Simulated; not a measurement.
# What LaHg (Pm-3m) distorts into

Which phase does LaHg (Pm-3m) fall into along its unstable mode, and how much energy does it gain?

Method: DFT PBEsol, scalar-relativistic, plane waves, PAW; PAW set soft_1.

Most raw output is cut from this account.

## 1. Starting point

It takes space group Pm-3m (No. 221, cubic). The conventional cell has a = 3.836 Å, b = 3.836 Å, c = 3.836 Å, α = 90.00°, β = 90.00°, γ = 90.00°. Nearest to La lie 8 Hg at 3.32 Å. Nearest to Hg lie 8 La at 3.32 Å. Farther neighbours are not listed.

Structure file:

```cif
data_structure
_symmetry_space_group_name_H-M 'P 1'
_symmetry_Int_Tables_number 1
_cell_length_a 3.8364
_cell_length_b 3.8364
_cell_length_c 3.8364
_cell_angle_alpha 90.000
_cell_angle_beta 90.000
_cell_angle_gamma 90.000
_cell_volume 56.46
loop_
_atom_site_label
_atom_site_type_symbol
_atom_site_fract_x
_atom_site_fract_y
_atom_site_fract_z
_atom_site_occupancy
La1 La 0.50000 0.50000 0.50000 1
Hg2 Hg 0.00000 0.00000 0.00000 1
```

## 2. The dispersion

The cell comes from relaxations at this level that are not shown. Stability and thermal properties need the whole zone. Linear response on a 4×4×4 q mesh gives force constants as far as a supercell of that size would.

input.yaml

```yaml
crystal:
  lattice:
    - [3.836386976, 0.0, 0.0]
    - [0.0, 3.836386976, 0.0]
    - [0.0, 0.0, 3.836386976]
  atoms:
    - { symbol: La, position: [0.5, 0.5, 0.5] }
    - { symbol: Hg, position: [0.0, 0.0, 0.0] }
kpoints:
  mp_grid: { grid: [12, 12, 12] }
hamiltonian:
  xc: pbesol
  pseudopotentials: { kind: paw, paw: { folder: soft_1 }, xc_functional: pbe }
scf:
  occupations: { method: methfessel_paxton, width: 0.2 }
output:
  eigenvalues: true
phonons:
  method: dfpt
  qmesh: [4, 4, 4]
  temperatures: { t_max: 1000, t_step: 50 }
  qpath:
    path:
      - [[0.0, 0.0, 0.0], [0.0, 0.5, 0.0], [0.5, 0.5, 0.0], [0.0, 0.0, 0.0], [0.5, 0.5, 0.5], [0.0, 0.5, 0.0]]
      - [[0.5, 0.5, 0.5], [0.5, 0.5, 0.0]]
    npoints: 10
```

Run with:

```
> dft run input.yaml --threads 4 --pin off --max-ram 10240MiB --backend cpu --events-out ev --progress --plain --runs-dir out
```

It took 5.7 min on 4 threads of AMD EPYC 9R14 (Zen 4), shared host; peak memory 3.6 GiB; 21 min of CPU time.

Numbers from this step:

* volume per atom: 28.23 Å³
* gap on the k-mesh: 0 eV
* sum-rule residual before enforcement: 4.69e-5 eV/Å²
* lowest frequency on the path: -25.08 cm⁻¹
* point group: m-3m
* highest frequency on the path or at a solved wavevector: 107.8 cm⁻¹
* highest optical mode at the zone centre (no LO-TO term): 80.63 cm⁻¹
* lowest optical zone-centre mode: 80.63 cm⁻¹
* lowest mode on the q mesh (acoustic modes at Γ apart): -25.08 cm⁻¹

Frequencies (cm⁻¹) solved at each irreducible wavevector; negative means imaginary. Frequencies by wavevector, by row:

```
q in reciprocal lattice units  star  mode 1  mode 2  mode 3  mode 4  mode 5  mode 6
                        0 0 0     1       0       0       0    80.6    80.6    80.6
                     0 0 0.25     6    33.2    33.2    47.8    77.5    77.5    85.7
                     0 0 -0.5     3    53.8    53.8    64.5    71.8    71.8    89.8
                  0 0.25 0.25    12    14.9    40.9    56.2    71.7    85.7      89
                  0 0.25 -0.5    12    29.4    37.2    54.5    63.4    94.2     100
                  0 -0.5 -0.5     3   -25.1   -25.1    51.6    57.6   103.5   103.5
               0.25 0.25 0.25     8    38.9    38.9    43.5    88.2    88.2    88.3
               0.25 0.25 -0.5    12    19.2    40.9    53.6    85.6    90.8     102
               0.25 -0.5 -0.5     6    34.7    34.7    56.8    75.4   106.7   106.7
               -0.5 -0.5 -0.5     1      57      57      57   107.8   107.8   107.8
```

Interpolated from a 4×4×4 q mesh. The phonon branches at the labelled points (cm⁻¹):

| point | branch 1 | branch 2 | branch 3 | branch 4 | branch 5 | branch 6 |
| --- | --- | --- | --- | --- | --- | --- |
| Γ | 0 | 0 | 0 | 81 | 81 | 81 |
| halfway | 33 | 33 | 48 | 78 | 78 | 86 |
| X | 54 | 54 | 64 | 72 | 72 | 90 |
| halfway | 29 | 37 | 54 | 63 | 94 | 100 |
| M | -25 | -25 | 52 | 58 | 104 | 104 |
| halfway | 15 | 41 | 56 | 72 | 86 | 89 |
| Γ | 0 | 0 | 0 | 81 | 81 | 81 |
| halfway | 39 | 39 | 44 | 88 | 88 | 88 |
| R | 57 | 57 | 57 | 108 | 108 | 108 |
| halfway | 19 | 41 | 54 | 86 | 91 | 102 |
| X | 54 | 54 | 64 | 72 | 72 | 90 |
| jump to R | 57 | 57 | 57 | 108 | 108 | 108 |
| halfway | 35 | 35 | 57 | 75 | 107 | 107 |
| M | -25 | -25 | 52 | 58 | 104 | 104 |

Symmetry leaves 10 wavevectors to solve. The lowest mode among them, the acoustic zeros apart, lies at q = (0, -0.5, -0.5) and is imaginary, 25.1i cm⁻¹, so the energy falls along it.

## 3. The mode frozen in, largest atomic shift 0 Å

The mode followed lies at q = (0, -0.5, -0.5) with frequency 25.1i cm⁻¹ and is 2-fold degenerate, the softest among the wavevectors solved. At small amplitude the distorted cell has space group no. 65 by a symmetry search on the positions. The undistorted cell that holds it gives the zero of energy on the same k mesh.

System of this step: LaHg. Symmetry: Pm-3m, No. 221, cubic system. Conventional cell: a = 3.836 Å, b = 3.836 Å, c = 3.836 Å, α = 90.00°, β = 90.00°, γ = 90.00°. Nearest to La lie 8 Hg at 3.32 Å. Nearest to Hg lie 8 La at 3.32 Å. Farther neighbours are not listed.

input.yaml, the sections that differ from step 2:

```yaml
crystal:
  lattice:
    - [-3.836386976, 0.0, 0.0]
    - [0.0, -3.836386976, -3.836386976]
    - [0.0, -3.836386976, 3.836386976]
  atoms:
    - { symbol: La, position: [0.5, 0.0, 0.5] }
    - { symbol: La, position: [0.5, 0.5, 0.0] }
    - { symbol: Hg, position: [0.0, 0.5, 0.5] }
    - { symbol: Hg, position: [0.0, 0.0, 0.0] }
kpoints:
  mp_grid: { grid: [12, 8, 8] }
output:
  forces: true
  stress: true
  eigenvalues: true
# hamiltonian, scf: as in step 2
# phonons: removed
```

Elapsed: 5 s, on 4 threads; peak memory 0.76 GiB; 19 s of CPU time.

Numbers from this step:

```
pressure                         : 0.001195 GPa
energy from the undistorted cell : 0 meV/atom
```

The run ends at a pressure of 0.00 GPa.

## 4. The mode frozen in, largest atomic shift 0.22 Å

The atoms are moved along the unstable eigenvector, the largest shift by 0.22 Å, with the cell fixed.

input.yaml, the sections that differ from step 3:

```yaml
crystal:
  lattice:
    - [-3.836386976, 0.0, 0.0]
    - [0.0, -3.836386976, -3.836386976]
    - [0.0, -3.836386976, 3.836386976]
  atoms:
    - { symbol: La, position: [0.5, 0.0209465791, 0.5209465791] }
    - { symbol: La, position: [0.5, 0.4790534209, -0.0209465791] }
    - { symbol: Hg, position: [0.0, 0.5286728113, 0.4713271887] }
    - { symbol: Hg, position: [0.0, -0.0286728113, 0.0286728113] }
# kpoints, hamiltonian, scf, output: as in step 3
```

It took 7.5 s on 4 threads; peak memory 0.87 GiB; 29 s of CPU time.

Numbers from this step:

```yaml
pressure: -0.6168 GPa
energy_from_the_undistorted_cell: -2.879 meV/atom
```

The energy, extrapolated to zero smearing, is -2.88 meV/atom against the undistorted cell.

The run ends at a pressure of -0.62 GPa, with forces up to 0.0076 eV/Å.

## 5. Energy along the mode, all amplitudes (two of the runs are shown above)

An imaginary frequency means negative curvature, so the energy should fall and then rise again as anharmonic terms take over.

This step gave:

```
depth at the lowest point sampled  : 2.879 meV/atom
largest atomic shift at that point : 0.22 Å
```

Energy from the parent against largest atomic shift:

```
largest atomic shift (Å)  energy from the parent (meV/atom)
                   0.000                                  0
                   0.040                             -0.246
                   0.080                             -0.887
                   0.140                              -2.11
                   0.220                              -2.88
                   0.320                               1.07
                   0.450                               25.9
```

Displacement at unit largest shift by atom:

```
atom  x (Å)  y (Å)  z (Å)  size
 La1   0.00  -0.73   0.00  0.73
 La2   0.00   0.73   0.00  0.73
 Hg3   0.00   0.00  -1.00  1.00
 Hg4   0.00   0.00   1.00  1.00
```

The lowest of the steps tried is at 0.22 Å, 2.88 meV/atom below the parent; the bottom of the well need not coincide with a step.

## 6. Relaxation from the frozen mode

Starting from the lowest point found, all atoms and the cell are let go, so that strain and other modes of the same symmetry can join in.

Edit input.yaml of step 4 so:

```diff
@@ -21 +21,6 @@
   eigenvalues: true
+relax:
+  adjacent_minimum: "off"
+  f_tol: 0.002
+  max_steps: 120
+  cell: { stress_tol: 0.03 }
```

It took 48 s on 4 threads; peak memory 0.93 GiB.

Relaxation path:

```
step  energy less that of the first step (eV)  largest force component (eV/Å)  pressure (GPa)  volume (Å³)
   1                                   0.0000                          0.0076           -0.62       112.93
   2                                  -0.0038                          0.0325            0.32       111.14
   3                                  -0.0064                          0.0144            0.11       111.35
   4                                  -0.0090                          0.0652           -0.23       110.85
   5                                  -0.0106                          0.0134           -0.05       111.15
   6                                  -0.0109                          0.0051           -0.02       110.95
   7                                  -0.0110                          0.0006            0.00       110.89
  8*                                  -0.0107                          0.0006            0.00       110.89
```

Relaxation steps marked * repeat the geometry before them on a plane-wave basis chosen anew for their cell, so energy and pressure can jump there.

The run keeps the 8 symmetry operations that it works with, so distortions that break them were not tested.

```csv
"conventional cell, symmetrised",before,after,change
a (Å),7.673,7.707,+0.5 %
b (Å),7.673,7.803,+1.7 %
c (Å),3.836,3.687,-3.9 %
volume (Å³/atom),28.23,27.72,-1.8 %
```

The atoms that moved most (Å, as changes of fractional coordinates times the final cell):

| atom | dx | dy | dz | length |
| --- | --- | --- | --- | --- |
| Hg4 | 0.000 | 0.000 | 0.054 | 0.054 |
| Hg3 | 0.000 | 0.000 | -0.054 | 0.054 |
| La2 | 0.000 | 0.047 | 0.000 | 0.047 |
| La1 | 0.000 | -0.047 | 0.000 | 0.047 |

The relaxed structure:

```xyz
4
Lattice="-3.6874 0.0000 0.0000 0.0000 -3.9017 -3.8537 0.0000 -3.9017 3.8537" Properties=species:S:1:pos:R:3 pbc="T T T"
La   -1.8437   -2.1615    1.9268
La   -1.8437   -1.7403   -1.9268
Hg    0.0000   -3.9017   -0.2747
Hg    0.0000    0.0000    0.2747
```

This step gave:

```
pressure        : 6.64e-4 GPa
volume per atom : 27.72 Å³
```

The distorted start has space group Cmmm; the relaxation ends in Cmmm.

## 7. The new phase in its own primitive cell

The relaxed structure is symmetrised, reduced to its primitive cell and relaxed tightly, as its phonons need.

input.yaml, the sections that differ from step 6:

```yaml
crystal:
  lattice:
    - [3.8536896419, -3.9017315727, 0.0]
    - [3.8536896419, 3.9017315727, 0.0]
    - [0.0, 0.0, 3.6873631455]
  atoms:
    - { symbol: La, position: [0.2230123203, 0.7769876797, 0.5] }
    - { symbol: La, position: [0.7769876797, 0.2230123203, 0.5] }
    - { symbol: Hg, position: [0.2856377725, 0.2856377725, 0.0] }
    - { symbol: Hg, position: [0.7143622275, 0.7143622275, 0.0] }
kpoints:
  mp_grid: { grid: [8, 8, 12] }
relax:
  adjacent_minimum: "off"
  f_tol: 0.001
  max_steps: 60
  cell: { stress_tol: 0.01 }
# hamiltonian, scf, output: as in step 6
```

The job ended after 30 s (4 threads; peak memory 0.94 GiB).

Little changed from the start: no atom moved by 0.005 Å and no cell edge by 0.1 %.

This step gave:

| Property | Result |
| --- | --- |
| pressure | 0.005822 GPa |

The largest force component left is 0.55 meV/Å and the pressure is 0.006 GPa, within the tolerances set. The cell now holds 27.72 Å³/atom.

## 8. Modes of the new phase, k-mesh 8×8×12

A relaxed structure may still be a saddle point, so its zone-centre modes are computed. No field response is asked, since the mesh shows no gap.

input.yaml, the sections that differ from step 7:

```yaml
crystal:
  lattice:
    - [3.8531921101, -3.9043539262, 0.0]
    - [3.8531921101, 3.9043539262, 0.0]
    - [0.0, 0.0, 3.6845841254]
  atoms:
    - { symbol: La, position: [0.2229484234, 0.7770515766, 0.5] }
    - { symbol: La, position: [0.7770515766, 0.2229484234, 0.5] }
    - { symbol: Hg, position: [0.2857741205, 0.2857741205, 0.0] }
    - { symbol: Hg, position: [0.7142258795, 0.7142258795, 0.0] }
output:
  eigenvalues: true
phonons:
  method: dfpt
# kpoints, hamiltonian, scf: as in step 7
# relax: removed
```

Wall time 2.1 min (4 threads); peak memory 3.7 GiB.

Numbers from this step:

```
sum-rule residual before enforcement                    : 1.75e-4 eV/Å²
point group                                             : mmm
highest optical mode at the zone centre (no LO-TO term) : 111.7 cm⁻¹
lowest optical zone-centre mode                         : 7.97 cm⁻¹
```

Patterns of degenerate modes are one choice out of their space. Modes at Γ, with each element's share of the kinetic energy:

```csv
mode,frequency (cm⁻¹),symmetry,La %,Hg %
1,0.0,acoustic,41,59
2,0.0,acoustic,41,59
3,0.0,acoustic,41,59
4,8.0,B1g,31,69
5,40.7,Ag,31,69
6,52.3,B2g,0,100
7,59.8,B3g,100,0
8,81.7,B1u,59,41
9,88.1,B3u,59,41
10,91.2,B2u,59,41
11,107.6,B1g,69,31
12,111.7,Ag,69,31
```

Displacements in mode 5 (40.7 cm⁻¹), the largest set to 1:
```
La1  0.00 -0.80  0.00
La2  0.00  0.80  0.00
Hg3 -1.00  0.00  0.00
Hg4  1.00  0.00  0.00
```

Displacements in mode 9 (88.1 cm⁻¹), the largest set to 1:
```
La1  1.00  0.00  0.00
La2  1.00  0.00  0.00
Hg3 -0.69  0.00  0.00
Hg4 -0.69  0.00  0.00
```

Before it was imposed, the acoustic sum rule was missed by 1.8e-4 eV/Å². Small misses are needed for a sound result but don't prove that mesh and cutoff are converged. The lowest optical mode is real, 8.0 cm⁻¹.

## 9. Results

```json
{
 "unstable mode of the parent": "q = (0, -0.5, -0.5), 25i cm⁻¹",
 "depth at the lowest point sampled": "2.88 meV/atom",
 "largest atomic shift at that point": "0.22 Å",
 "space group reached (within 0.01 Å)": "Cmmm",
 "energy gained over the parent (first relaxation, on the mesh of the frozen mode)": "6.16 meV/atom",
 "volume per atom, phase reached": "27.7 Å³",
 "lowest optical zone-centre mode, phase reached": "8.0 cm⁻¹",
 "highest optical mode at the zone centre (no LO-TO term), phase reached": "112 cm⁻¹"
}
```

In words: Along this mode the structure falls into Cmmm, 6.16 meV/atom below the parent. At the parent's cell the well is 2.879 meV/atom deep on the steps tried, with its lowest point at a shift of 0.22 Å. Relaxing atoms and cell changes the gain by +3.28 meV/atom against the lowest step (energies at zero smearing). The new phase has no imaginary mode at the zone centre of its cell; other wavevectors were not checked. Of the 3 patterns followed to their end from this parent, this one ends 4.03 meV/atom above the lowest, Pmma. Each path keeps the symmetry of its pattern, so a lower phase may lie along a pattern not tried. With no gap, or one that is small against the smearing, the frequencies hang on the k mesh and the smearing, most of all near Kohn anomalies. The phonon runs are without spin polarisation, although the cell has an odd electron count. An optical mode within 15 cm⁻¹ of zero is at the mercy of small errors in the force constants, and even its sign is uncertain. Spin-orbit coupling is left out, which can matter for the heavy elements here. The PAW files were made for PBE and serve the other functionals too.

[Logs are printed without paths, hosts, clocks, repeated set-up lines and the standing remarks that a program may print on its own settings, such as how far it seeks lower states.]

[Hosts, paths, dates, database ids (printed as entryN), source tags and the programs' standing remarks are cut or masked in the printed files.]
